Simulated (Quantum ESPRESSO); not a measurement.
# CeO2: band edges, effective masses and transport, part 3 of 6

How do electrons and holes move in CeO2? Find the band edges, their curvature and the transport coefficients against doping.

Quantum ESPRESSO 7.5; DFT PBE, scalar-relativistic, plane waves, SSSP efficiency pseudopotentials.

So far, gap on the ground-state mesh (eV): step 2 (a first look on a coarse mesh) 2.07; step 3 (relaxing the structure) 1.86. The relaxed cell has a = 5.469 Å (conventional setting).

## 4. Ground state

The self-consistent density of the unstrained cell, on which its band runs build.

Contents of scf.in:

```
&CONTROL
  calculation = 'scf'
  prefix      = 'x'
  outdir      = './tmp'
  pseudo_dir  = './pseudo'
  tprnfor     = .true.
  tstress     = .true.
/
&SYSTEM
  ibrav       = 0
  nat         = 3
  ntyp        = 2
  ecutwfc     = 60.0
  ecutrho     = 480.0
  occupations = 'fixed'
  nbnd        = 14
/
&ELECTRONS
  conv_thr         = 1.0d-12
  mixing_beta      = 0.7
  electron_maxstep = 100
/
ATOMIC_SPECIES
 Ce    140.1160  Ce.upf
 O      15.9990  O.upf
CELL_PARAMETERS angstrom
     0.000000000    2.734459439    2.734459439
     2.734459439    0.000000000    2.734459439
     2.734459439    2.734459439    0.000000000
ATOMIC_POSITIONS crystal
 Ce     0.000000000   0.000000000   0.000000000
 O      0.250000000   0.250000000   0.250000000
 O      0.750000000   0.750000000   0.750000000
K_POINTS automatic
 8 8 8 0 0 0
```

Launch:

```console
OMP_NUM_THREADS=1 mpirun -n 4 pw.x -nk 4 -in scf.in > scf.out
```

The program printed:

```text
[banner, memory and clock lines left out]
Program PWSCF v.7.5

     file Ce.upf: wavefunction(s)  6S 0P 5D 0D 4F 0F renormalized
     file O.upf: wavefunction(s)  2P renormalized
     Message from routine setup:
     using ibrav=0 with symmetry is DISCOURAGED, use correct ibrav instead

     G-vector sticks info

     bravais-lattice index     =            0
     lattice parameter (alat)  =       7.3078  a.u.
     unit-cell volume          =     275.9568 (a.u.)^3
     number of atoms/cell      =            3
     number of atomic types    =            2
     number of electrons       =        24.00
     number of Kohn-Sham states=           14
     kinetic-energy cutoff     =      60.0000  Ry
     charge density cutoff     =     480.0000  Ry
     scf convergence threshold =      1.0E-12
     mixing beta               =       0.7000
     number of iterations used =            8  plain     mixing
     Exchange-correlation= SLA  PW   PBX  PBC
                           (   1   4   3   4   0   0   0)

     celldm(1)=   7.307778  celldm(2)=   0.000000  celldm(3)=   0.000000
     celldm(4)=   0.000000  celldm(5)=   0.000000  celldm(6)=   0.000000

     crystal axes: (cart. coord. in units of alat)
               a(1) = (   0.000000   0.707107   0.707107 )
               a(2) = (   0.707107   0.000000   0.707107 )
               a(3) = (   0.707107   0.707107   0.000000 )

     reciprocal axes: (cart. coord. in units 2 pi/alat)
               b(1) = ( -0.707107  0.707107  0.707107 )
               b(2) = (  0.707107 -0.707107  0.707107 )
               b(3) = (  0.707107  0.707107 -0.707107 )

     PseudoPot. # 1 for Ce read from file:
     ./pseudo/Ce.upf
     Pseudo is Projector augmented-wave + core cor, Zval = 12.0
     Shape of augmentation charge: BESSEL
     Using radial grid of 1102 points,  8 beta functions with:
                l(1) =   0
                l(2) =   0
                l(3) =   1
                l(4) =   1
                l(5) =   2
                l(6) =   2
                l(7) =   3
                l(8) =   3
     Q(r) pseudized with 0 coefficients

     PseudoPot. # 2 for O  read from file:
     ./pseudo/O.upf
     Pseudo is Projector augmented-wave + core cor, Zval =  6.0
     Shape of augmentation charge: BESSEL
     Using radial grid of 1095 points,  4 beta functions with:
                l(1) =   0
                l(2) =   0
                l(3) =   1
                l(4) =   1
     Q(r) pseudized with 0 coefficients

     atomic species   valence    mass     pseudopotential
     Ce               12.00   140.11600     Ce( 1.00)
     O                 6.00    15.99900     O ( 1.00)

     48 Sym. Ops., with inversion, found

   Cartesian axes

     site n.     atom                  positions (alat units)
         1        Ce     tau(   1) = (   0.0000000   0.0000000   0.0000000  )
         2        O      tau(   2) = (   0.3535534   0.3535534   0.3535534  )
         3        O      tau(   3) = (   1.0606602   1.0606602   1.0606602  )

     number of k points=    29
                       cart. coord. in units 2pi/alat
        k(    1) = (   0.0000000   0.0000000   0.0000000), wk =   0.0039062
        k(    2) = (   0.0883883   0.0883883  -0.0883883), wk =   0.0312500
        k(    3) = (   0.1767767   0.1767767  -0.1767767), wk =   0.0312500
        k(    4) = (   0.2651650   0.2651650  -0.2651650), wk =   0.0312500
        k(    5) = (  -0.3535534  -0.3535534   0.3535534), wk =   0.0156250
        k(    6) = (   0.1767767   0.0000000   0.0000000), wk =   0.0234375
        k(    7) = (   0.2651650   0.0883883  -0.0883883), wk =   0.0937500
        k(    8) = (   0.3535534   0.1767767  -0.1767767), wk =   0.0937500
        k(    9) = (  -0.2651650  -0.4419417   0.4419417), wk =   0.0937500
        k(   10) = (  -0.1767767  -0.3535534   0.3535534), wk =   0.0937500
        k(   11) = (  -0.0883883  -0.2651650   0.2651650), wk =   0.0937500
        k(   12) = (   0.0000000  -0.1767767   0.1767767), wk =   0.0468750
        k(   13) = (   0.3535534   0.0000000   0.0000000), wk =   0.0234375
        k(   14) = (   0.4419417   0.0883883  -0.0883883), wk =   0.0937500
        k(   15) = (  -0.1767767  -0.5303301   0.5303301), wk =   0.0937500
        k(   16) = (  -0.0883883  -0.4419417   0.4419417), wk =   0.0937500
[...]
k(   22) = (   0.3535534   0.1767767   0.0000000), wk =   0.0937500
        k(   23) = (  -0.2651650  -0.4419417   0.6187184), wk =   0.1875000
        k(   24) = (  -0.1767767  -0.3535534   0.5303301), wk =   0.0937500
        k(   25) = (  -0.1767767  -0.5303301   0.7071068), wk =   0.0937500
        k(   26) = (  -0.0883883  -0.4419417   0.6187184), wk =   0.1875000
        k(   27) = (   0.0000000  -0.3535534   0.5303301), wk =   0.0937500
        k(   28) = (  -0.7071068   0.1767767  -0.0000000), wk =   0.0468750
        k(   29) = (  -0.7071068   0.3535534   0.0000000), wk =   0.0234375

     Dense  grid:    48869 G-vectors     FFT dimensions: (  54,  54,  54)

     Smooth grid:    17261 G-vectors     FFT dimensions: (  40,  40,  40)

     Initial potential from superposition of free atoms

     starting charge      23.9930, renormalised to      24.0000
     Starting wfcs are   40 randomized atomic wfcs
     Checking if some PAW data can be deallocated...

     per-process dynamical memory:    52.3 Mb

     Self-consistent Calculation

     iteration #  1     ecut=    60.00 Ry     beta= 0.70
     Davidson diagonalization with overlap
     ethr =  1.00E-02,  avg # of iterations =  1.0

     total energy              =    -564.92183876 Ry
     estimated scf accuracy    <       1.54471851 Ry

     iteration #  2     ecut=    60.00 Ry     beta= 0.70
     Davidson diagonalization with overlap
     ethr =  6.44E-03,  avg # of iterations =  7.3

     total energy              =    -558.84111657 Ry
     estimated scf accuracy    <      85.73198188 Ry

     iteration #  3     ecut=    60.00 Ry     beta= 0.70
     Davidson diagonalization with overlap
     ethr =  6.44E-03,  avg # of iterations =  9.3

     total energy              =    -565.78985403 Ry
     estimated scf accuracy    <       0.55115832 Ry

     iteration #  4     ecut=    60.00 Ry     beta= 0.70
     Davidson diagonalization with overlap
     ethr =  2.30E-03,  avg # of iterations =  3.3

     total energy              =    -565.84160853 Ry
     estimated scf accuracy    <       0.29253913 Ry

     iteration #  5     ecut=    60.00 Ry     beta= 0.70
     Davidson diagonalization with overlap
     ethr =  1.22E-03,  avg # of iterations =  2.4

     total energy              =    -565.85184057 Ry
[...]
ethr =  1.64E-13,  avg # of iterations =  1.0

     total energy              =    -565.84056998 Ry
     estimated scf accuracy    <          6.5E-10 Ry

     iteration # 55     ecut=    60.00 Ry     beta= 0.70
     Davidson diagonalization with overlap
     ethr =  1.64E-13,  avg # of iterations =  1.0

     total energy              =    -565.84056998 Ry
     estimated scf accuracy    <          5.7E-10 Ry

     iteration # 56     ecut=    60.00 Ry     beta= 0.70
     Davidson diagonalization with overlap
     ethr =  1.64E-13,  avg # of iterations =  2.0

     total energy              =    -565.84056998 Ry
     estimated scf accuracy    <          4.4E-10 Ry

     iteration # 57     ecut=    60.00 Ry     beta= 0.70
     Davidson diagonalization with overlap
     ethr =  1.64E-13,  avg # of iterations =  4.1

     total energy              =    -565.84056998 Ry
     estimated scf accuracy    <          2.2E-10 Ry

     iteration # 58     ecut=    60.00 Ry     beta= 0.70
     Davidson diagonalization with overlap
     ethr =  1.64E-13,  avg # of iterations =  3.1

     total energy              =    -565.84056998 Ry
     estimated scf accuracy    <          1.1E-10 Ry

     iteration # 59     ecut=    60.00 Ry     beta= 0.70
     Davidson diagonalization with overlap
     ethr =  1.64E-13,  avg # of iterations =  4.7

     total energy              =    -565.84056998 Ry
     estimated scf accuracy    <          2.3E-12 Ry

     iteration # 60     ecut=    60.00 Ry     beta= 0.70
     Davidson diagonalization with overlap
     ethr =  1.00E-13,  avg # of iterations =  1.0

     End of self-consistent calculation

          k = 0.0000 0.0000 0.0000 (  2109 PWs)   bands (ev):

   -22.0292  -5.8002  -4.8433  -4.2041  -4.2041  -4.2041   6.7688   6.7688
     6.7688   9.9002   9.9002   9.9002  12.6161  12.6161

          k = 0.0884 0.0884-0.0884 (  2139 PWs)   bands (ev):

   -22.0034  -6.3053  -4.9622  -4.2371  -4.2371  -3.6678   6.9068   6.9068
     7.1402   9.7605   9.8442   9.8442  12.6030  12.6031

          k = 0.1768 0.1768-0.1768 (  2160 PWs)   bands (ev):

   -21.9400  -7.0588  -5.2568  -4.3149  -4.3149  -2.7942   7.2293   7.2293
     8.0165   9.5043   9.7357   9.7357  12.5567  12.5567

          k = 0.2652 0.2652-0.2652 (  2162 PWs)   bands (ev):

   -21.8751  -7.6082  -5.5218  -4.3900  -4.3900  -2.1087   7.5194   7.5194
     8.8475   9.3612   9.6867   9.6867  12.4996  12.5036

          k =-0.3536-0.3536 0.3536 (  2138 PWs)   bands (ev):

   -21.8478  -7.8072  -5.6235  -4.4204  -4.4204  -1.8493   7.6230   7.6230
     9.2200   9.2821   9.6923   9.6923  12.3163  12.4841

          k = 0.1768 0.0000 0.0000 (  2149 PWs)   bands (ev):

   -21.9947  -6.4308  -4.9602  -4.2886  -4.2886  -3.4930   7.0057   7.0057
     7.1815   9.3338  10.0103  10.0103  12.5693  12.6259

          k = 0.2652 0.0884-0.0884 (  2158 PWs)   bands (ev):

   -21.9438  -6.9861  -5.3447  -4.3784  -4.1340  -2.8890   7.2958   7.3153
     7.8777   8.8666  10.0241  10.0357  12.5198  12.6075

          k = 0.3536 0.1768-0.1768 (  2150 PWs)   bands (ev):

   -21.8792  -7.4780  -5.8497  -4.4524  -3.9285  -2.3159   7.6246   7.6422
     8.6017   8.8071   9.9317   9.9843  12.4759  12.5123

          k =-0.2652-0.4419 0.4419 (  2166 PWs)   bands (ev):

   -21.8391  -7.7202  -6.1509  -4.4700  -3.8365  -2.0038   7.7752   7.8236
     8.7129   9.2739   9.7229  10.0337  12.3493  12.4734

          k =-0.1768-0.3536 0.3536 (  2155 PWs)   bands (ev):

   -21.8482  -7.6462  -6.1585  -4.4220  -3.8078  -2.1133   7.7382   7.7870
     8.8351   9.1555   9.4797  10.1739  12.3841  12.5103

          k =-0.0884-0.2652 0.2652 (  2159 PWs)   bands (ev):

   -21.9008  -7.2866  -5.8610  -4.3344  -3.8458  -2.6042   7.4888   7.5247
     8.4628   9.0586   9.4206  10.2256  12.4825  12.5612

          k = 0.0000-0.1768 0.1768 (  2153 PWs)   bands (ev):

   -21.9649  -6.7599  -5.3383  -4.2568  -4.0458  -3.2209   7.1029   7.1884
     7.6279   9.3977   9.5985  10.1205  12.5520  12.5940

          k = 0.3536 0.0000 0.0000 (  2181 PWs)   bands (ev):

   -21.9102  -7.3028  -5.2240  -4.4841  -4.4841  -2.4071   7.6524   7.6524
     8.1280   8.2336  10.2044  10.2044  12.4703  12.6286

          k = 0.4419 0.0884-0.0884 (  2155 PWs)   bands (ev):

   -21.8580  -7.6231  -5.8071  -4.5688  -4.1080  -2.0249   7.6419   8.0507
     8.1388   8.9303  10.1322  10.1933  12.4318  12.5463

          k =-0.1768-0.5303 0.5303 (  2166 PWs)   bands (ev):

   -21.8178  -7.6956  -6.5100  -4.5861  -3.5190  -1.9845   7.6067   8.3385
     8.4626   9.4564   9.7851  10.1805  12.4128  12.4450

          k =-0.0884-0.4419 0.4419 (  2172 PWs)   bands (ev):

   -21.8138  -7.4915  -6.9349  -4.5272  -3.0593  -2.3025   7.8748   8.3930
     8.4271   9.3267   9.4925  10.3648  12.3703  12.4975

          k = 0.0000-0.3536 0.3536 (  2151 PWs)   bands (ev):

[...]
k = 0.5303-0.0000 0.0000 (  2156 PWs)   bands (ev):

[...]
k =-0.0884-0.6187 0.6187 (  2169 PWs)   bands (ev):

[...]
k = 0.0000-0.5303 0.5303 (  2171 PWs)   bands (ev):

[...]
k =-0.7071 0.0000 0.0000 (  2200 PWs)   bands (ev):

[...]
k = 0.3536 0.1768 0.0000 (  2168 PWs)   bands (ev):

   -21.8921  -7.3358  -5.8874  -4.4297  -3.8235  -2.5060   7.6709   7.6739
[...]
k =-0.2652-0.4419 0.6187 (  2169 PWs)   bands (ev):

   -21.8396  -7.5454  -6.4836  -4.5155  -3.3821  -2.2813   7.8928   8.0618
[...]
k =-0.1768-0.3536 0.5303 (  2174 PWs)   bands (ev):

   -21.8175  -7.5976  -6.7305  -4.5537  -3.2102  -2.2023   8.0078   8.0934
[...]
k =-0.1768-0.5303 0.7071 (  2170 PWs)   bands (ev):

   -21.8180  -7.7701  -6.2853  -4.6576  -3.7495  -1.8335   7.3726   8.4323
     8.5703   9.4295   9.8398  10.2212  12.4077  12.5102

          k =-0.0884-0.4419 0.6187 (  2179 PWs)   bands (ev):

   -21.7959  -7.6301  -6.9049  -4.6909  -3.1084  -2.0557   7.5173   8.4347
     8.9450   9.5049   9.7094  10.1213  12.3880  12.4739

          k = 0.0000-0.3536 0.5303 (  2186 PWs)   bands (ev):

   -21.8049  -7.3665  -7.1649  -4.6256  -2.6346  -2.5673   7.9142   8.1571
     8.7289   9.3582   9.5787  10.3113  12.3829  12.5070

          k =-0.7071 0.1768-0.0000 (  2170 PWs)   bands (ev):

   -21.7869  -7.9265  -6.4280  -4.7542  -3.7395  -1.5611   7.0128   8.8957
     9.3076   9.6210   9.7530   9.8791  12.4130  12.4462

          k =-0.7071 0.3536 0.0000 (  2180 PWs)   bands (ev):

   -21.7868  -7.3417  -7.3417  -4.7659  -2.4910  -2.4910   7.6268   8.2370
     9.4323   9.4323   9.7911   9.8484  12.3823  12.4884

     highest occupied, lowest unoccupied level (ev):    10.4602   12.3163

!    total energy              =    -565.84056998 Ry
     total all-electron energy =      -783.534355 Ry
     estimated scf accuracy    <          6.8E-13 Ry

     The total energy is the sum of the following terms:
     one-electron contribution =     -12.42911683 Ry
     hartree contribution      =      24.86931312 Ry
     xc contribution           =     -28.73618739 Ry
     ewald contribution        =    -125.76476631 Ry
     one-center paw contrib.   =    -423.77981257 Ry

     convergence has been achieved in  60 iterations

     Forces acting on atoms (cartesian axes, Ry/au):

     atom    1 type  1   force =     0.00000000   -0.00000000   -0.00000000
     atom    2 type  2   force =    -0.00000000   -0.00000000    0.00000000
     atom    3 type  2   force =     0.00000000    0.00000000   -0.00000000

     Total force =     0.000000     Total SCF correction =     0.000000

     Computing stress (Cartesian axis) and pressure

          total   stress  (Ry/bohr**3)                   (kbar)     P=       -0.26
  -0.00000178  -0.00000000  -0.00000000           -0.26       -0.00       -0.00
  -0.00000000  -0.00000178  -0.00000000           -0.00       -0.26       -0.00
  -0.00000000  -0.00000000  -0.00000178           -0.00       -0.00       -0.26

     XML data file, charge density, pseudopotentials, collected wavefunctions
```

It took 62 s on 4 MPI ranks of Intel Xeon Platinum 8488C (Sapphire Rapids), shared host; peak memory 0.19 GiB; 4.1 min of CPU time.

At this level the gap is 1.86 eV on the k-mesh of the self-consistent run, which can miss the band edges.

[end of part 3 of 6]

[Launcher and loader lines and one remark on files are left out of these logs.]

[Logs are printed without paths, hosts, clocks, repeated set-up lines and the standing remarks that a program may print on its own settings, such as how far it seeks lower states.]

[Hosts, paths, dates, database ids (printed as entryN), source tags and the programs' standing remarks are cut or masked in the printed files.]
